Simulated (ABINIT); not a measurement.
## Quasiparticle gap of FeS2 (Marcasite) in ABINIT

How does a plane-wave GW calculation on FeS2 (Marcasite) run from the first input to the gap?

Method: PBE and many-body steps on it, plane waves, in ABINIT 10.8.3.

This is a report of a sequence of runs, with most program output left out.

The database entry behind the starting cell differs from later determinations by our own check (an axis about 0.6 % short against later determinations), so it need not match the best structure at ambient conditions.

## (1) The structure

The structure is orthorhombic, space group Pnnm (No. 58). The conventional cell has a = 4.440 Å, b = 5.390 Å, c = 3.370 Å, α = 90.00°, β = 90.00°, γ = 90.00°. Fe has 6 S at 2.21 to 2.24 Å nearest. Nearest to S lie 3 Fe at 2.21 to 2.24 Å and 1 S at 2.25 Å. Farther neighbours and most contacts between anions are not listed.

The cell and positions come from the Crystallography Open Database and are kept as given unless a step says otherwise.

## (2) Ground state

This step: ABINIT 10.8.3; DFT, PBE, plane waves, norm-conserving pseudopotentials.

The ground-state density comes first.

Input file run.abi:

```
acell 3*1.0 Angstrom
rprim 
  4.440000000000 0.000000000000 0.000000000000
  0.000000000000 5.390000000000 0.000000000000
  0.000000000000 0.000000000000 3.370000000000
ntypat 2
znucl 26 16
natom 6
typat 1 1 2 2 2 2
xred 
  0.000000000000 0.000000000000 0.000000000000
  0.500000000000 0.500000000000 0.500000000000
  0.203000000000 0.375000000000 0.000000000000
  0.297000000000 0.875000000000 0.500000000000
  0.797000000000 0.625000000000 0.000000000000
  0.703000000000 0.125000000000 0.500000000000
pp_dirpath "pseudos"
pseudos "Fe.upf, S.upf"
ecut 41
ngkpt 6 4 6
nshiftk 1
shiftk 0 0 0
kptopt 1
chksymbreak 0
nband 35
occopt 1
tolvrs 1e-10
nstep 60
prtwf 0
optforces 0
optstress 0
indata_prefix "in"
outdata_prefix "out"
tmpdata_prefix "tmp"
```

Command:

```bash
$ OMP_NUM_THREADS=1 mpirun -n 4 abinit run.abi > log
```

It took 3.2 min on 4 MPI ranks of Arm Neoverse V1, shared host; peak memory 0.5 GiB; 13 min of CPU time.

This step gave:

```yaml
total_energy: -8025.4679 eV
gap: 0.8365 eV
k_of_the_valence_top: 0.3333, 0, 0.1667
k_of_the_conduction_bottom: 0, 0.5, 0.5
least_direct_gap: 1.128 eV
```

The gap is indirect, with the least direct gap 0.29 eV higher.

## (3) Bands along the symmetry lines

The cheap functional maps the bands first; the places of the edges decide which points the dearer methods must see.

Input file run.abi:

```
acell 3*1.0 Angstrom
rprim 
  4.440000000000 0.000000000000 0.000000000000
  0.000000000000 5.390000000000 0.000000000000
  0.000000000000 0.000000000000 3.370000000000
ntypat 2
znucl 26 16
natom 6
typat 1 1 2 2 2 2
xred 
  0.000000000000 0.000000000000 0.000000000000
  0.500000000000 0.500000000000 0.500000000000
  0.203000000000 0.375000000000 0.000000000000
  0.297000000000 0.875000000000 0.500000000000
  0.797000000000 0.625000000000 0.000000000000
  0.703000000000 0.125000000000 0.500000000000
pp_dirpath "pseudos"
pseudos "Fe.upf, S.upf"
ecut 41
iscf -2
irdden 1
kptopt 0
nkpt 100
kpt 
  0.00000000 0.00000000 0.00000000
  0.06250000 0.00000000 0.00000000
  0.12500000 0.00000000 0.00000000
  0.18750000 0.00000000 0.00000000
  0.25000000 0.00000000 0.00000000
  0.31250000 0.00000000 0.00000000
  0.37500000 0.00000000 0.00000000
  0.43750000 0.00000000 0.00000000
  0.50000000 0.00000000 0.00000000
  0.50000000 0.06250000 0.00000000
  0.50000000 0.12500000 0.00000000
  0.50000000 0.18750000 0.00000000
  0.50000000 0.25000000 0.00000000
  0.50000000 0.31250000 0.00000000
  0.50000000 0.37500000 0.00000000
  0.50000000 0.43750000 0.00000000
  0.50000000 0.50000000 0.00000000
  0.43750000 0.50000000 0.00000000
  0.37500000 0.50000000 0.00000000
  0.31250000 0.50000000 0.00000000
  0.25000000 0.50000000 0.00000000
  0.18750000 0.50000000 0.00000000
  0.12500000 0.50000000 0.00000000
  0.06250000 0.50000000 0.00000000
  0.00000000 0.50000000 0.00000000
  0.00000000 0.43750000 0.00000000
  0.00000000 0.37500000 0.00000000
  0.00000000 0.31250000 0.00000000
  0.00000000 0.25000000 0.00000000
  0.00000000 0.18750000 0.00000000
  0.00000000 0.12500000 0.00000000
  0.00000000 0.06250000 0.00000000
  0.00000000 0.00000000 0.00000000
  0.00000000 0.00000000 0.06250000
  0.00000000 0.00000000 0.12500000
  0.00000000 0.00000000 0.18750000
  0.00000000 0.00000000 0.25000000
  0.00000000 0.00000000 0.31250000
  0.00000000 0.00000000 0.37500000
  0.00000000 0.00000000 0.43750000
  0.00000000 0.00000000 0.50000000
  0.06250000 0.00000000 0.50000000
  0.12500000 0.00000000 0.50000000
  0.18750000 0.00000000 0.50000000
  0.25000000 0.00000000 0.50000000
  0.31250000 0.00000000 0.50000000
  0.37500000 0.00000000 0.50000000
  0.43750000 0.00000000 0.50000000
  0.50000000 0.00000000 0.50000000
  0.50000000 0.06250000 0.50000000
  0.50000000 0.12500000 0.50000000
  0.50000000 0.18750000 0.50000000
  0.50000000 0.25000000 0.50000000
  0.50000000 0.31250000 0.50000000
  0.50000000 0.37500000 0.50000000
  0.50000000 0.43750000 0.50000000
  0.50000000 0.50000000 0.50000000
  0.43750000 0.50000000 0.50000000
  0.37500000 0.50000000 0.50000000
  0.31250000 0.50000000 0.50000000
  0.25000000 0.50000000 0.50000000
  0.18750000 0.50000000 0.50000000
  0.12500000 0.50000000 0.50000000
  0.06250000 0.50000000 0.50000000
  0.00000000 0.50000000 0.50000000
  0.00000000 0.43750000 0.50000000
  0.00000000 0.37500000 0.50000000
  0.00000000 0.31250000 0.50000000
  0.00000000 0.25000000 0.50000000
  0.00000000 0.18750000 0.50000000
  0.00000000 0.12500000 0.50000000
  0.00000000 0.06250000 0.50000000
  0.00000000 0.00000000 0.50000000
  0.50000000 0.00000000 0.00000000
  0.50000000 0.00000000 0.06250000
  0.50000000 0.00000000 0.12500000
  0.50000000 0.00000000 0.18750000
  0.50000000 0.00000000 0.25000000
  0.50000000 0.00000000 0.31250000
  0.50000000 0.00000000 0.37500000
  0.50000000 0.00000000 0.43750000
  0.50000000 0.00000000 0.50000000
  0.00000000 0.50000000 0.00000000
  0.00000000 0.50000000 0.06250000
  0.00000000 0.50000000 0.12500000
  0.00000000 0.50000000 0.18750000
  0.00000000 0.50000000 0.25000000
  0.00000000 0.50000000 0.31250000
  0.00000000 0.50000000 0.37500000
  0.00000000 0.50000000 0.43750000
  0.00000000 0.50000000 0.50000000
  0.50000000 0.50000000 0.00000000
  0.50000000 0.50000000 0.06250000
  0.50000000 0.50000000 0.12500000
  0.50000000 0.50000000 0.18750000
  0.50000000 0.50000000 0.25000000
  0.50000000 0.50000000 0.31250000
  0.50000000 0.50000000 0.37500000
  0.50000000 0.50000000 0.43750000
  0.50000000 0.50000000 0.50000000
istwfk *1
nband 35
nbdbuf 2
tolwfr 1e-08
nstep 40
prtwf 0
prtvol 0
indata_prefix "in"
outdata_prefix "out"
tmpdata_prefix "tmp"
```

Elapsed: 2.8 min, on 4 MPI ranks; peak memory 0.64 GiB.

Numbers from this step:

```yaml
gap: 0.7870 eV
k_of_the_valence_top: 0.4375, 0, 0
k_of_the_conduction_bottom: 0, 0.5, 0.5
least_direct_gap: 1.118 eV
```

The gap is 0.787 eV, −0.050 eV from the run before at this level.

The electronic bands at the labelled points (eV, zero at the top of the highest filled band):

```
    point  band 25  band 26  band 27  band 28  band 29  band 30  band 31  band 32
        Γ    -1.02    -0.84    -0.80    -0.55     1.11     1.37     2.63     3.03
  halfway    -0.90    -0.79    -0.79    -0.37     1.55     1.65     1.96     2.18
        X    -0.73    -0.73    -0.14    -0.14     1.73     1.73     1.81     1.81
  halfway    -0.87    -0.87    -0.48    -0.48     1.70     1.70     1.84     1.84
        S    -1.20    -1.20    -0.97    -0.97     1.33     1.33     1.92     1.92
  halfway    -0.89    -0.89    -0.51    -0.51     1.40     1.40     2.34     2.34
        Y    -0.89    -0.89    -0.36    -0.36     1.08     1.08     2.39     2.39
  halfway    -1.01    -0.78    -0.64    -0.54     1.04     1.21     2.59     2.75
        Γ    -1.02    -0.84    -0.80    -0.55     1.11     1.37     2.63     3.03
  halfway    -1.04    -1.00    -0.19    -0.07     1.53     1.57     1.60     2.42
        Z    -0.96    -0.96    -0.41    -0.41     1.42     1.42     1.63     1.63
  halfway    -0.89    -0.89    -0.37    -0.37     1.25     1.25     1.74     1.74
        U    -0.83    -0.83    -0.35    -0.35     1.46     1.46     1.82     1.82
  halfway    -0.95    -0.95    -0.35    -0.35     1.51     1.51     1.73     1.73
        R    -0.67    -0.67    -0.37    -0.37     1.53     1.53     2.04     2.04
  halfway    -1.14    -1.14    -0.38    -0.38     1.15     1.15     2.21     2.21
        T    -1.51    -1.51    -0.38    -0.38     0.79     0.79     2.17     2.17
  halfway    -1.05    -1.05    -0.40    -0.40     1.04     1.04     2.01     2.01
        Z    -0.96    -0.96    -0.41    -0.41     1.42     1.42     1.63     1.63
jump to X    -0.73    -0.73    -0.14    -0.14     1.73     1.73     1.81     1.81
  halfway    -0.94    -0.94    -0.27    -0.27     1.01     1.01     2.14     2.14
        U    -0.83    -0.83    -0.35    -0.35     1.46     1.46     1.82     1.82
jump to Y    -0.89    -0.89    -0.36    -0.36     1.08     1.08     2.39     2.39
  halfway    -0.99    -0.99    -0.05    -0.05     1.30     1.30     1.89     1.89
        T    -1.51    -1.51    -0.38    -0.38     0.79     0.79     2.17     2.17
jump to S    -1.20    -1.20    -0.97    -0.97     1.33     1.33     1.92     1.92
```

## (4) Empty states on the mesh, 4×2×4 mesh, 93 bands

The sums over transitions need many empty states on a uniform mesh; this step solves for them.

Input file run.abi:

```
acell 3*1.0 Angstrom
rprim 
  4.440000000000 0.000000000000 0.000000000000
  0.000000000000 5.390000000000 0.000000000000
  0.000000000000 0.000000000000 3.370000000000
ntypat 2
znucl 26 16
natom 6
typat 1 1 2 2 2 2
xred 
  0.000000000000 0.000000000000 0.000000000000
  0.500000000000 0.500000000000 0.500000000000
  0.203000000000 0.375000000000 0.000000000000
  0.297000000000 0.875000000000 0.500000000000
  0.797000000000 0.625000000000 0.000000000000
  0.703000000000 0.125000000000 0.500000000000
pp_dirpath "pseudos"
pseudos "Fe.upf, S.upf"
ecut 41
ngkpt 4 2 4
nshiftk 1
shiftk 0 0 0
kptopt 1
chksymbreak 0
iscf -2
irdden 1
istwfk *1
nband 93
nbdbuf 8
tolwfr 1e-09
nstep 60
prtvol 0
indata_prefix "in"
outdata_prefix "out"
tmpdata_prefix "tmp"
```

Wall time 92 s (4 MPI ranks); peak memory 0.48 GiB; 6.1 min of CPU time.

Numbers from this step:

| Item | Value |
| --- | --- |
| gap | 0.8286 eV |
| k of the valence top | 0.25, 0, 0.25 |
| k of the conduction bottom | 0, 0.5, 0.5 |
| least direct gap | 1.171 eV |
| k points computed | 18 |
| lowest point of the top converged band, above the valence top | 32.77 eV |

On this mesh the gap is 0.829 eV.

## (5) Screening, 4×2×4 mesh, 85 bands, screening to 103.4 eV

The RPA dielectric matrix is built and inverted for each q.

This step: RPA screening on PBE, plane waves, norm-conserving pseudopotentials.

Changes to run.abi since step 4:

```diff
@@ -24,10 +24,11 @@
 chksymbreak 0
-iscf -2
-irdden 1
 istwfk *1
-nband 93
-nbdbuf 8
-tolwfr 1e-09
-nstep 60
-prtvol 0
+occopt 1
+irdwfk 1
+optdriver 3
+nband 85
+ecuteps 3.8
+inclvkb 2
+awtr 1
+symchi 1
 indata_prefix "in"
```

Elapsed: 2.3 min, on 4 MPI ranks; peak memory 2.1 GiB.

This step gave:

* ε∞ with local fields, on this mesh, along the program's q direction: 19.45
* the same without local fields: 20.07
* plasma frequency: 30.94 eV
* plane waves in the screening matrix: 191

Local fields lower ε∞ by 3 %. On a Γ-centred mesh this coarse the value itself is usually too large, while a short band sum pulls it down.

## (6) Self-energy, 4×2×4 mesh, 85 bands, screening to 103.4 eV

The self-energy is evaluated for the states that the input lists, and the levels follow from it, in one-shot runs by the linearised quasiparticle equation.

This step: G0W0 on PBE, plane waves, norm-conserving pseudopotentials.

Changes to run.abi since step 5:

```diff
@@ -27,8 +27,19 @@
 irdwfk 1
-optdriver 3
+optdriver 4
 nband 85
+gwcalctyp 0
+ecutsigx 41
+symsigma 1
+nkptgw 3
+kptgw 
+  0.2500000000 0.0000000000 0.2500000000
+  0.0000000000 0.5000000000 0.5000000000
+  0.0000000000 0.0000000000 0.0000000000
+bdgw 
+  27 30
+  27 30
+  27 30
 ecuteps 3.8
-inclvkb 2
-awtr 1
-symchi 1
+irdscr 1
+ppmodel 1
 indata_prefix "in"
```

It took 18 s on 4 MPI ranks; peak memory 1.7 GiB.

Numbers from this step:

```
G0W0 gap on the points computed              : 0.6480 eV
starting gap on the mesh                     : 0.8286 eV
k of the valence top                         : 0.25, 0, 0.25
k of the conduction bottom                   : 0, 0, 0
Z at the valence top                         : 0.721
Z at the conduction bottom                   : 0.789
least direct G0W0 gap on the computed points : 1.056 eV
```

The gap on the mesh goes from 0.83 eV to 0.65 eV, a correction of −0.18 eV.

Limits: finite bands, cutoff and mesh; no spin polarisation; d states lean on the start; coarse k mesh. v1 is the top filled band, c1 the lowest empty one. Levels before and after the correction, in eV, zero at the valence-band top of each column:

```
           conduction bottom  valence top
Kohn-Sham               0.83         0.00
     G0W0               0.65         0.00
```

```
                      level  energy (eV)
Kohn-Sham  (0.25 0 0.25) v2       -0.202
Kohn-Sham  (0.25 0 0.25) v1        0.000
Kohn-Sham  (0.25 0 0.25) c1        1.298
Kohn-Sham  (0.25 0 0.25) c2        1.657
Kohn-Sham              Γ v2       -0.758
Kohn-Sham              Γ v1       -0.508
Kohn-Sham              Γ c1        1.150
Kohn-Sham              Γ c2        1.414
     G0W0  (0.25 0 0.25) v2       -0.236
     G0W0  (0.25 0 0.25) v1        0.000
     G0W0  (0.25 0 0.25) c1        1.577
     G0W0  (0.25 0 0.25) c2        1.879
     G0W0              Γ v2       -0.645
     G0W0              Γ v1       -0.408
     G0W0              Γ c1        0.648
     G0W0              Γ c2        1.799
```

## (7) Where the time went

Times are wall times on 4 MPI ranks of Arm Neoverse V1, shared host, good to a factor of about two.

```
                          step     time  share  memory (GiB)
                  ground state  3.2 min   31 %           0.5
bands along the symmetry lines  2.8 min   28 %          0.64
      empty states on the mesh     92 s   15 %          0.48
                     screening  2.3 min   23 %           2.1
                   self-energy     18 s    3 %           1.7
```

## (8) Outcome

```json
{
  "PBE gap": "0.79 eV, indirect",
  "G0W0 gap on the mesh": "0.65 eV",
  "G0W0 gap over the zone (rigid shift)": "0.61 eV",
  "GW settings": "4×2×4 mesh, 85 bands, screening to 103.4 eV, Godby-Needs plasmon pole",
  "known limits": "not at the basis limit; no spin polarisation; d states lean on the start; coarse k mesh"
}
```

**Reading.** G0W0 moves the gap on the mesh from 0.83 eV to 0.65 eV (−0.18 eV), with Z of 0.72 and 0.79 at the edges. The mesh misses the band edges by 0.04 eV in all; a rigid shift gives 0.61 eV for the zone. Local fields lower the RPA ε∞ on this mesh from 20.07 to 19.45; a Γ-centred mesh this coarse tends to raise both, most where the direct gap is narrow, while a short band sum lowers them. Only 3 of the mesh's irreducible points were corrected, so a valley elsewhere could overtake. Bands and cutoff are finite, so the gap is not at the basis limit. The miss can reach some tenths of an eV and take either sign; the mesh is an error of its own. In the G0W0 run levels were corrected at 3 k points alone, so a gap called «on the mesh» is the least over those, and an edge elsewhere would be missed. The 4×2×4 mesh is coarse for this cell, which bears on the long-range parts of exchange and screening. The runs have no spin polarisation. For a closed low-spin shell that is the natural state; where a d or f shell is open it is a constraint, and the gap is then not the crystal's own. With d states at the gap, one-shot GW leans hard on its start.

[Paths, hosts, dates, memory and timing lines, banners, echoed tables and standing remarks are left out of the program output.]

[Logs are printed without paths, hosts, clocks, repeated set-up lines and the standing remarks that a program may print on its own settings, such as how far it seeks lower states.]

[Runs of the session that timed out or met a known fault of the program may be left out.]

[Hosts, paths, dates, database ids (printed as entryN), source tags and the programs' standing remarks are cut or masked in the printed files.]

[G0W0 gaps are taken among the corrected bands and points alone; a level outside them can change the order at an edge.]

[Where the unnamed code stands beside ABINIT at settings called matched, ABINIT's density can come from a denser mesh and the files from another edition; pairs whose starting gaps differed by over 0.03 eV were left out, so agreement reads better than it is.]
